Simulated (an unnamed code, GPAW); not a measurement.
# What a zero-field muon signal says of the site in BaLiF3

Positive muons stop in BaLiF3. The zero-field polarisation below is simulated for a site relaxed by PBE, from the dipoles of the nearest spin-1/2 nuclei alone.

Zero field, powder, muon with the nuclei of the cluster table alone, static positions. Muon polarisation, P(t) against time:

time (μs), muon polarisation, P(t) and a bar from the least value:
```
      0.0      1.000 ##############################
      0.5      0.553 ##############
      1.0      0.153 
      1.5      0.520 #############
      2.0      0.696 ###################
      2.5      0.375 ########
      3.0      0.381 ########
      3.5      0.531 #############
      4.0      0.288 #####
      4.5      0.325 ######
      5.0      0.832 ########################
      5.5      0.743 #####################
      6.0      0.183 #
      6.5      0.370 ########
      7.0      0.898 ##########################
      7.5      0.648 ##################
      8.0      0.220 ##
      8.5      0.404 #########
      9.0      0.521 #############
      9.5      0.323 ######
     10.0      0.496 ############
     10.5      0.702 ###################
     11.0      0.328 ######
     11.5      0.215 ##
     12.0      0.807 #######################
     12.5      0.917 ###########################
     13.0      0.308 ######
     13.5      0.236 ###
     14.0      0.679 ###################
     14.5      0.596 ################
     15.0      0.310 ######
```

**Question.** Which nuclei are coupled to the muon, and how far away are they?

The cluster is ¹⁹F at 1.15 Å and ¹⁹F at 1.15 Å. The muon's nearest atoms: F 1.15 Å, F 1.15 Å, Li 1.77 Å, F 2.45 Å. Other geometries may fit nearly as well.

Run time: 12 s on 4 threads of Arm Neoverse V1, shared host (unnamed code, relaxation of atoms, PBE, Ba4Li4HF12, 21 atoms, charge +1, k-mesh 2×2×2, cutoff 420 eV).

[Logs are printed without paths, hosts, clocks, repeated set-up lines and the standing remarks that a program may print on its own settings, such as how far it seeks lower states.]

[Hosts, paths, dates, database ids (printed as entryN), source tags and the programs' standing remarks are cut or masked in the printed files.]
